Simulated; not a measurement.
**How many bands does the GW gap of GeSe (Pnma) need?**

How do accuracy and time trade against each other in G0W0 on GeSe (Pnma)?

Method: G0W0 on PBE, plane waves, PAW.

The database entry behind the starting cell differs from later determinations by our own check (about 0.3 % short), so it need not match the best structure at ambient conditions.

### Step 1. Set-up

The structure is orthorhombic, space group Pnma (No. 62). The conventional cell has a = 10.790 Å, b = 3.820 Å, c = 4.380 Å, α = 90.00°, β = 90.00°, γ = 90.00°. Nearest to Ge lie 3 Se at 2.54 to 2.58 Å. Nearest to Se lie 3 Ge at 2.54 to 2.58 Å. Farther neighbours and most contacts between anions are not listed.

The cell and positions come from the Crystallography Open Database and are kept as given unless a step says otherwise. The default PAW set here is soft_2. Its files were made with PBE.

### Step 2. 176 empty bands, screening to 57 eV

Now the one-shot GW correction: screening in the RPA, then the self-energy of the levels asked for.

input.yaml reads:

```yaml
crystal:
  lattice:
    - [10.79, 0.0, 0.0]
    - [0.0, 3.82, 0.0]
    - [0.0, 0.0, 4.38]
  atoms:
    - { symbol: Ge, position: [0.121, 0.75, 0.894] }
    - { symbol: Ge, position: [0.621, 0.75, 0.606] }
    - { symbol: Ge, position: [0.379, 0.25, 0.394] }
    - { symbol: Ge, position: [0.879, 0.25, 0.106] }
    - { symbol: Se, position: [0.852, 0.75, 0.497] }
    - { symbol: Se, position: [0.352, 0.75, 0.003] }
    - { symbol: Se, position: [0.648, 0.25, 0.997] }
    - { symbol: Se, position: [0.148, 0.25, 0.503] }
kpoints:
  mp_grid: { grid: [2, 4, 4] }
hamiltonian:
  xc: pbe
scf:
  occupations: { method: fixed }
gw:
  n_empty_bands: 176
  ecut_chi: 57
  qp_bands: [v2, c2]
  qp_kpoints: band_edges
  screening: { model: contour_deformation }
```

Command:

```console
$ dft run input.yaml --threads 3 --pin off --max-ram 92160MiB --backend cuda --events-out ev --progress --plain --runs-dir out --devices 1 --max-vram 13GiB  # rebuilt from the run's record
```

Numbers of over 12 decimals in the logs are rounded to 6 here.

The log of the run:

```text
GPUs: using 1 of 1 available (devices: 1).
Engine: dft, x86_64-unknown-linux-gnu
Pseudopotentials: kind: paw
Pseudopotential: Ge, paw, valence charge 14, recommended cutoff 420 eV (normal), Ge.paw
Pseudopotential: Se, paw, valence charge 16, recommended cutoff 420 eV (normal), Se.paw
Functional definition: PBE
  parameter kappa = 0.804
  parameter beta = 0.066725
  exchange = pbe_x(kappa = kappa, mu = beta*pi^2/3)
  correlation = pbe_c(beta = beta)
device memory: the entry about to start is reckoned to put 3.3 GiB on a device that reports 46.3 GiB free (of which the cap on the GPU budget leaves the run 13.0 GiB)
GPU FFT provider: cuFFT
GPU libraries: cuBLAS 13.8.2, cuFFT 12.4.0, cuSOLVER 12.3.4
Crystal: 8 atoms, lattice volume = 180.534 Å³
Basis set: ecut = 420 eV, 3547 PW (Γ)
Bands: 72, of which v1, the nominal top of the filled ones, is band 60 counted from 1 (59 counted from 0)
Symmetry: 8 space group operations
Space group: Pnma (ITA 62), of the structure as read, at distance tolerance 5.7e-5 Å
k-points: 18 of 32
Non-local potential: Ge, projectors of the file, l = 0: 2, l = 1: 2, l = 2: 3, l = 3: 1
Non-local potential: Se, projectors of the file, l = 0: 2, l = 1: 2, l = 2: 3, l = 3: 1
PAW form: soft (Blöchl's): semilocal exchange-correlation on the pseudo side does not see the compensation charge
PAW one-centre angular grid: Ge, 590 points (default); XC on 64 Gauss nodes
PAW one-centre angular grid: Se, 590 points (default); XC on 64 Gauss nodes
Initial density: superposition of atomic densities (neutral atoms: chi_scale 0, normalization atom), corrected by the library's trained network
Initial wavefunctions: pseudopotential atomic-orbital guess
GPU buffer pool allocated for 60750 grid points (all kernels)
GPU transforms: local potential and band sums: pruned to the plane-wave sphere, on 75×25×30
Functional: x = pbe(κ = 0.804, μ = 0.219515), c = pbe(β = 0.066725)
SCF iter   1: F=—  HF=-39057.960856 eV  |F-HF|=—  |Δ(HF+E_count)|=         —  Δρ=1.20e-3  dr2=2.92e-3  ethr=1.77e-3  ⟨swp⟩=4.7  Hψ=3907  notcnv=0  defer=169
preconditioner: auto → Resta (q_TF=auto, 2.549 Å⁻¹)  ε∞=2.7  [insulator: Δε(μ)=0.725 eV  Ē_g=18.729 eV  n_scr=56 (ndim 8)  ℏωp=24.7 eV  f_vac=0.000  ε∞_Penn≈2.7]
SCF iter   2: F=—  HF=-39057.959407 eV  |F-HF|=—  |Δ(HF+E_count)|=   1.45e-3  Δρ=6.62e-4  dr2=6.73e-4  ethr=2.43e-6  ⟨swp⟩=2.0  Hψ=2616  notcnv=0  defer=174
SCF iter   3: F=—  HF=-39057.959946 eV  |F-HF|=—  |Δ(HF+E_count)|=   5.40e-4  Δρ=1.82e-4  dr2=5.09e-5  ethr=5.60e-7  ⟨swp⟩=2.1  Hψ=2318  notcnv=0  defer=174
SCF iter   4: F=—  HF=-39057.959953 eV  |F-HF|=—  |Δ(HF+E_count)|=   7.09e-6  Δρ=7.34e-5  dr2=9.99e-6  ethr=4.24e-8  ⟨swp⟩=2.0  Hψ=2274  notcnv=0  defer=102
SCF iter   5: F=—  HF=-39057.959961 eV  |F-HF|=—  |Δ(HF+E_count)|=   7.28e-6  Δρ=2.01e-5  dr2=6.67e-7  ethr=8.32e-9  ⟨swp⟩=2.0  Hψ=1546  notcnv=0  defer=102
SCF iter   6: F=-39057.959961 eV  HF=-39057.959961 eV  |F-HF|=2.80e-8  |Δ(HF+E_count)|=   6.91e-7  Δρ=8.03e-6  dr2=8.71e-8  ethr=8.33e-11  ⟨swp⟩=8.4  Hψ=4827  notcnv=0
SCF 1 converged in 6 iterations: F = -39057.959961 eV  dr2 = 8.71e-8
  greatest PAW one-centre occupation: 1.000 electrons in one spin orbital (limit 2), on the Se atom at site 7 (counted from 0), in its partial waves of l = 2
device memory: the entry about to start is reckoned to put 4.1 GiB (of the 4.2 GiB reckoned in all, the device holds 0.1 GiB already) on a device that reports 46.4 GiB free (of which the cap on the GPU budget leaves the run 12.9 GiB)
NSCF: frozen V_eff on 18 k-points
the band table was solved once the SCF had ended and its energy, with any forces and stress, was formed, with the checks that follow a solve (5009 applications of the Hamiltonian). They found nothing against the state; the energy, forces and stress were not computed again (output.eigenvalues in the input reference)
device memory: the entry about to start is reckoned to put 4.4 GiB on a device that reports 46.5 GiB free (of which the cap on the GPU budget leaves the run 13.0 GiB)
NSCF: frozen V_eff on 18 k-points
G₀W₀ screening: q 1/18
[... further progress lines ...]
SCF converged after 6 iterations
Free energy (F): -39057.959961 eV
Harris-Foulkes:  -39057.959961 eV  (|F-HF|=2.80e-8)
Internal energy: -39057.959961 eV  (E = F + TS)
E sigma→0 (E₀):  -39057.959961 eV
Fermi energy:    8.793721 eV
--- Per-component energies (eV) ---
  E_band       = -2051.183854
  E_kinetic    = 913.896568
  E_local      = -18633.190185  (includes V_loc(G=0)·N_el)
  E_nonlocal   = -725.059171
  E_hartree    = 8692.323330
  E_xc         = -719.331544
  E_vxc        = -650.568595  (∫ρ·V_xc dr)
  E_paw        = -15705.687457  (= ΣΔE_a)
  E_vpaw       = -340.895308  (= ΣTr[D̂ρ^β])
  E_aug_tail   = -0.001201  (compensation charges beyond the density's cutoff)
  E_ewald      = -12880.910302
  E_smearing   = -0.000000  (= −TS)
  E_closure    = 0.000000  (closes the sum)
  Σ components = -39057.959961   (vs F -39057.959961, Δ=0.00e0)
--- Band table (eV; the first three rows and the last of 18) ---
  k-point 0: bands = [... 56 lower, 7.5557, 7.7794, 8.0614, 8.7937, 9.5286, 11.5444, 11.6368, 11.6587, ... 8 higher]
  k-point 1: bands = [... 56 lower, 7.5078, 7.8733, 8.5459, 8.6624, 9.9320, 10.4118, 10.9888, 11.2972, ... 8 higher]
  k-point 2: bands = [... 56 lower, 7.8805, 7.8805, 8.4950, 8.4950, 10.2372, 10.2372, 10.9857, 10.9857, ... 8 higher]
  k-point 17: bands = [... 56 lower, 7.3853, 7.3853, 7.3853, 7.3853, 11.4481, 11.4481, 11.4481, 11.4481, ... 8 higher]
--- G₀W₀: contour deformation, 7 samples at zero and on the imaginary axis and 1 off it, 32 q-points, 176 empty bands' worth ---
  eigenvalues of the whole cell's RPA ε∞ on this k-mesh (on a slab, of 1 + 4πα/V) = 13.2228, 14.1865, 21.6551; static W/v taken at q = 0 is 0.064200
  gw.qp_kpoints: band_edges: 11 of 18 stored k-points solved, in 1 pass; an edge of the gap read off the rows below is read off those points alone
    valence top: of the k-points left out ik 10 came nearest to being solved in a further pass, in band 60 (counted from 1, as in the quasiparticle table): it holds the edge there only if its correction is more favourable than any solved in that band by at least 0.488 eV; those differ by 0.178 eV
    conduction bottom: of the k-points left out ik 5 came nearest to being solved in a further pass, in band 62 (counted from 1, as in the quasiparticle table): it holds the edge there only if its correction is more favourable than any solved in that band by at least 1.063 eV; those differ by 0.144 eV
    ik  band        ε_KS         Σx   Σc(E_QP)       V_xc       Z   E_QP_lin       E_QP  E_QP is
     0    59      8.0614   -16.3148     1.8551   -14.3697  0.7478     7.9713     7.9715  root
     0    60      8.7937   -16.4935     1.4296   -15.0888  0.7578     8.8187     8.8187  root
     0    61      9.5286    -8.6635    -3.1842   -12.1042  0.7732     9.7860     9.7851  root
     0    62     11.5444    -7.9055    -3.7847   -11.9070  0.7646    11.7621    11.7612  root
     1    59      8.5459   -16.6621     1.5019   -15.1857  0.7565     8.5713     8.5713  root
     1    60      8.6624   -16.4026     1.3182   -15.1380  0.7575     8.7158     8.7159  root
     1    61      9.9320    -8.7047    -3.3137   -12.3092  0.7716    10.2241    10.2228  root
     1    62     10.4118    -9.4416    -3.3490   -13.1510  0.7717    10.7742    10.7722  root
     2    59      8.4950   -15.7455     1.0264   -14.7829  0.7606     8.5587     8.5588  root
     2    60      8.4950   -15.7455     1.0264   -14.7829  0.7606     8.5587     8.5588  root
     2    61     10.2372    -9.9019    -3.0840   -13.3262  0.7707    10.5791    10.5774  root
     2    62     10.2372    -9.9019    -3.0840   -13.3262  0.7707    10.5791    10.5774  root
     3    59      8.1167   -15.9068     1.5810   -14.2558  0.7513     8.0465     8.0467  root
     3    60      8.3110   -16.2172     1.3907   -14.8399  0.7554     8.3244     8.3244  root
     3    61      9.9791    -8.6696    -3.3917   -12.3645  0.7716    10.2837    10.2823  root
     3    62     10.0534    -8.7983    -3.2835   -12.3538  0.7719    10.3264    10.3254  root
     4    59      7.8430   -15.9948     1.7159   -14.2072  0.7475     7.7712     7.7713  root
     4    60      8.1966   -16.0771     1.5208   -14.5216  0.7535     8.1618     8.1618  root
     4    61      9.8972    -9.3882    -3.2432   -12.9832  0.7732    10.2507    10.2489  root
     4    62     10.5394    -8.6175    -3.4781   -12.3966  0.7676    10.8419    10.8403  root
     6    59      7.6635   -16.1561     1.6934   -14.4002  0.7485     7.6010     7.6011  root
     6    60      7.6635   -16.1561     1.6934   -14.4002  0.7485     7.6010     7.6011  root
     6    61     10.0309    -8.3360    -3.3186   -11.8729  0.7732    10.2499    10.2493  root
     6    62     10.0309    -8.3360    -3.3186   -11.8729  0.7732    10.2499    10.2493  root
[...]
12    59      8.3858   -16.4782     1.5416   -14.9255  0.7553     8.3746     8.3746  root
    12    60      8.3858   -16.4782     1.5416   -14.9255  0.7553     8.3746     8.3746  root
    12    61     10.4242    -9.1919    -3.3396   -12.8593  0.7682    10.7538    10.7521  root
    12    62     10.4242    -9.1919    -3.3396   -12.8593  0.7682    10.7538    10.7521  root
    15    59      7.2763   -15.5597     1.6935   -13.7629  0.7438     7.1727     7.1730  root
    15    60      7.2763   -15.5597     1.6935   -13.7629  0.7438     7.1727     7.1730  root
    15    61     10.3731    -9.3487    -3.3234   -12.9991  0.7695    10.7018    10.7001  root
    15    62     10.3731    -9.3487    -3.3234   -12.9991  0.7695    10.7018    10.7001  root
```

It took 26 s on 1 × NVIDIA H100 80GB HBM3 (shared by 6 runs) with 3 threads of AMD EPYC 7R13 (Zen 3), shared host; peak memory 1.5 GiB.

Reading the cycles: dr2 is the Hartree energy of the density residual (eV), the measure of convergence; HF is the Harris–Foulkes estimate of the energy, which meets the free energy F at convergence.

Numbers from this step:

| Quantity | Value |
| --- | --- |
| bands summed | 236 |
| RPA ε∞ on this mesh (eigenvalues) | 13.22, 14.19, 21.66 |
| plane waves in the screening matrix | 189 |
| q-points in the mesh | 32 |
| G0W0 gap on the mesh | 0.9664 eV |
| k of the valence top | 0, 0, 0 |
| k of the conduction bottom | 0, 0, 0 |
| starting gap on the mesh | 0.7349 eV |
| Z at the valence top | 0.7578 |
| Z at the conduction bottom | 0.7732 |
| least direct G0W0 gap on the computed points | 0.9664 eV |

The gap on the mesh goes from 0.73 eV to 0.97 eV, a correction of +0.23 eV. Between the two edge states, bare exchange in place of the xc potential would open the gap by 4.85 eV, and correlation takes back 4.61 eV.

### Step 3. 498 empty bands, screening to 114 eV

Bands and screening cutoff are moved together, since each hides the error of the other.

Changes to input.yaml since step 2:

```diff
@@ -21,4 +21,4 @@
 gw:
-  n_empty_bands: 176
-  ecut_chi: 57
+  n_empty_bands: 498
+  ecut_chi: 114
   qp_bands: [v2, c2]
```

The log of the run:

```text
GPUs: using 1 of 1 available (devices: 1).
[...]
GPU FFT provider: cuFFT
GPU libraries: cuBLAS 13.8.2, cuFFT 12.4.0, cuSOLVER 12.3.4
Crystal: 8 atoms, lattice volume = 180.534 Å³
Basis set: ecut = 420 eV, 3547 PW (Γ)
Bands: 72, of which v1, the nominal top of the filled ones, is band 60 counted from 1 (59 counted from 0)
Symmetry: 8 space group operations
[...]
k-points: 18 of 32
[...]
GPU buffer pool allocated for 60750 grid points (all kernels)
[...]
SCF iter   1: F=—  HF=-39057.960856 eV  |F-HF|=—  |Δ(HF+E_count)|=         —  Δρ=1.20e-3  dr2=2.92e-3  ethr=1.77e-3  ⟨swp⟩=4.7  Hψ=3907  notcnv=0  defer=169
[...]
SCF iter   6: F=-39057.959961 eV  HF=-39057.959961 eV  |F-HF|=2.80e-8  |Δ(HF+E_count)|=   6.91e-7  Δρ=8.03e-6  dr2=8.71e-8  ethr=8.33e-11  ⟨swp⟩=8.4  Hψ=4827  notcnv=0
SCF 1 converged in 6 iterations: F = -39057.959961 eV  dr2 = 8.71e-8
[...]
NSCF: frozen V_eff on 18 k-points
[...]
G₀W₀ screening: q 1/18
[... further progress lines ...]
SCF converged after 6 iterations
Free energy (F): -39057.959961 eV
[...]
Internal energy: -39057.959961 eV  (E = F + TS)
E sigma→0 (E₀):  -39057.959961 eV
Fermi energy:    8.793721 eV
[...]
--- Band table (eV; the first three rows and the last of 18) ---
  k-point 0: bands = [... 56 lower, 7.5557, 7.7794, 8.0614, 8.7937, 9.5286, 11.5444, 11.6368, 11.6587, ... 8 higher]
  k-point 1: bands = [... 56 lower, 7.5078, 7.8733, 8.5459, 8.6624, 9.9320, 10.4118, 10.9888, 11.2972, ... 8 higher]
  k-point 2: bands = [... 56 lower, 7.8805, 7.8805, 8.4950, 8.4950, 10.2372, 10.2372, 10.9857, 10.9857, ... 8 higher]
  k-point 17: bands = [... 56 lower, 7.3853, 7.3853, 7.3853, 7.3853, 11.4481, 11.4481, 11.4481, 11.4481, ... 8 higher]
[...]
bands read: the sum over 558 bands ends inside a degenerate multiplet in 3 slots, whose members it reads at an even weight; the widest, k=15: bands 557 to 560 (counted from 1) at 2/4 each
[...]
0    59      8.0614   -16.3148     1.5029   -14.3697  0.7445     7.6150     7.6194  root
     0    60      8.7937   -16.4935     1.0301   -15.0888  0.7542     8.4170     8.4192  root
     0    61      9.5286    -8.6635    -3.4521   -12.1042  0.7721     9.5173     9.5173  root
     0    62     11.5444    -7.9055    -4.0351   -11.9070  0.7630    11.5108    11.5108  root
     1    59      8.5459   -16.6621     1.1032   -15.1857  0.7529     8.1703     8.1726  root
     1    60      8.6624   -16.4026     0.9159   -15.1380  0.7540     8.3118     8.3136  root
     1    61      9.9320    -8.7047    -3.5874   -12.3092  0.7703     9.9490     9.9490  root
     1    62     10.4118    -9.4416    -3.6533   -13.1510  0.7701    10.4679    10.4679  root
[...]
15    59      7.2763   -15.5597     1.3645   -13.7629  0.7418     6.8394     6.8440  root
    15    60      7.2763   -15.5597     1.3645   -13.7629  0.7418     6.8394     6.8440  root
    15    61     10.3731    -9.3487    -3.6209   -12.9991  0.7678    10.4026    10.4026  root
    15    62     10.3731    -9.3487    -3.6209   -12.9991  0.7678    10.4026    10.4026  root
```

Elapsed: 43 s, on 1 × NVIDIA H100 80GB HBM3 (shared by 6 runs) with 3 threads; peak memory 2.6 GiB.

Numbers from this step:

| Quantity | Value |
| --- | --- |
| bands summed | 558 |
| RPA ε∞ on this mesh (eigenvalues) | 13.16, 14.10, 21.59 |
| plane waves in the screening matrix | 507 |
| q-points in the mesh | 32 |
| G0W0 gap on the mesh | 1.098 eV |
| k of the valence top | 0, 0, 0 |
| k of the conduction bottom | 0, 0, 0 |
| starting gap on the mesh | 0.7349 eV |
| Z at the valence top | 0.7542 |
| Z at the conduction bottom | 0.7721 |
| least direct G0W0 gap on the computed points | 1.098 eV |

Against the run with 2×4×4 mesh, 176 empty bands, screening to 57 eV, the gap moves by +0.13 eV.

### Step 4. 1073 empty bands, screening to 190 eV

Changes to input.yaml since step 3:

```diff
@@ -21,4 +21,4 @@
 gw:
-  n_empty_bands: 498
-  ecut_chi: 114
+  n_empty_bands: 1073
+  ecut_chi: 190.0
   qp_bands: [v2, c2]
```

The log of the run:

```text
GPUs: using 1 of 1 available (devices: 1).
[...]
GPU FFT provider: cuFFT
GPU libraries: cuBLAS 13.8.2, cuFFT 12.4.0, cuSOLVER 12.3.4
Crystal: 8 atoms, lattice volume = 180.534 Å³
Basis set: ecut = 420 eV, 3547 PW (Γ)
Bands: 72, of which v1, the nominal top of the filled ones, is band 60 counted from 1 (59 counted from 0)
Symmetry: 8 space group operations
[...]
k-points: 18 of 32
[...]
1    62     10.4118    -9.4416    -3.7959   -13.1510  0.7701    10.3254    10.3253  root
[...]
15    59      7.2763   -15.5597     1.2135   -13.7629  0.7418     6.6841     6.6930  root
    15    60      7.2763   -15.5597     1.2135   -13.7629  0.7418     6.6841     6.6930  root
    15    61     10.3731    -9.3487    -3.7604   -12.9991  0.7678    10.2633    10.2631  root
    15    62     10.3731    -9.3487    -3.7604   -12.9991  0.7678    10.2633    10.2631  root
[key lines of the parts left out:]
SCF converged after 6 iterations
Free energy (F): -39057.959961 eV
Fermi energy:    8.793721 eV
```

Run time: 2.6 min. Hardware: 1 × NVIDIA H100 80GB HBM3 (shared by 6 runs) with 3 threads; peak memory 5.8 GiB.

This step gave:

- bands summed: 1133
- RPA ε∞ on this mesh (eigenvalues): 13.15, 14.09, 21.59
- plane waves in the screening matrix: 1077
- G0W0 gap on the mesh: 1.167 eV
- k of the valence top: 0, 0, 0
- k of the conduction bottom: 0, 0, 0
- starting gap on the mesh: 0.7349 eV
- least direct G0W0 gap on the computed points: 1.167 eV

Against the run with 2×4×4 mesh, 498 empty bands, screening to 114 eV, the gap moves by +0.07 eV.

[end of part 1 of 2]

[Paths, hosts, dates, memory and timing lines, banners, echoed tables and standing remarks are left out of the program output.]

[Logs are printed without paths, hosts, clocks, repeated set-up lines and the standing remarks that a program may print on its own settings, such as how far it seeks lower states.]

[Runs of the session that timed out or met a known fault of the program may be left out.]

[Cells called generated may have been cut or substituted from an entry of the Crystallography Open Database or the Materials Project.]

[Hosts, paths, dates, database ids (printed as entryN), source tags and the programs' standing remarks are cut or masked in the printed files.]
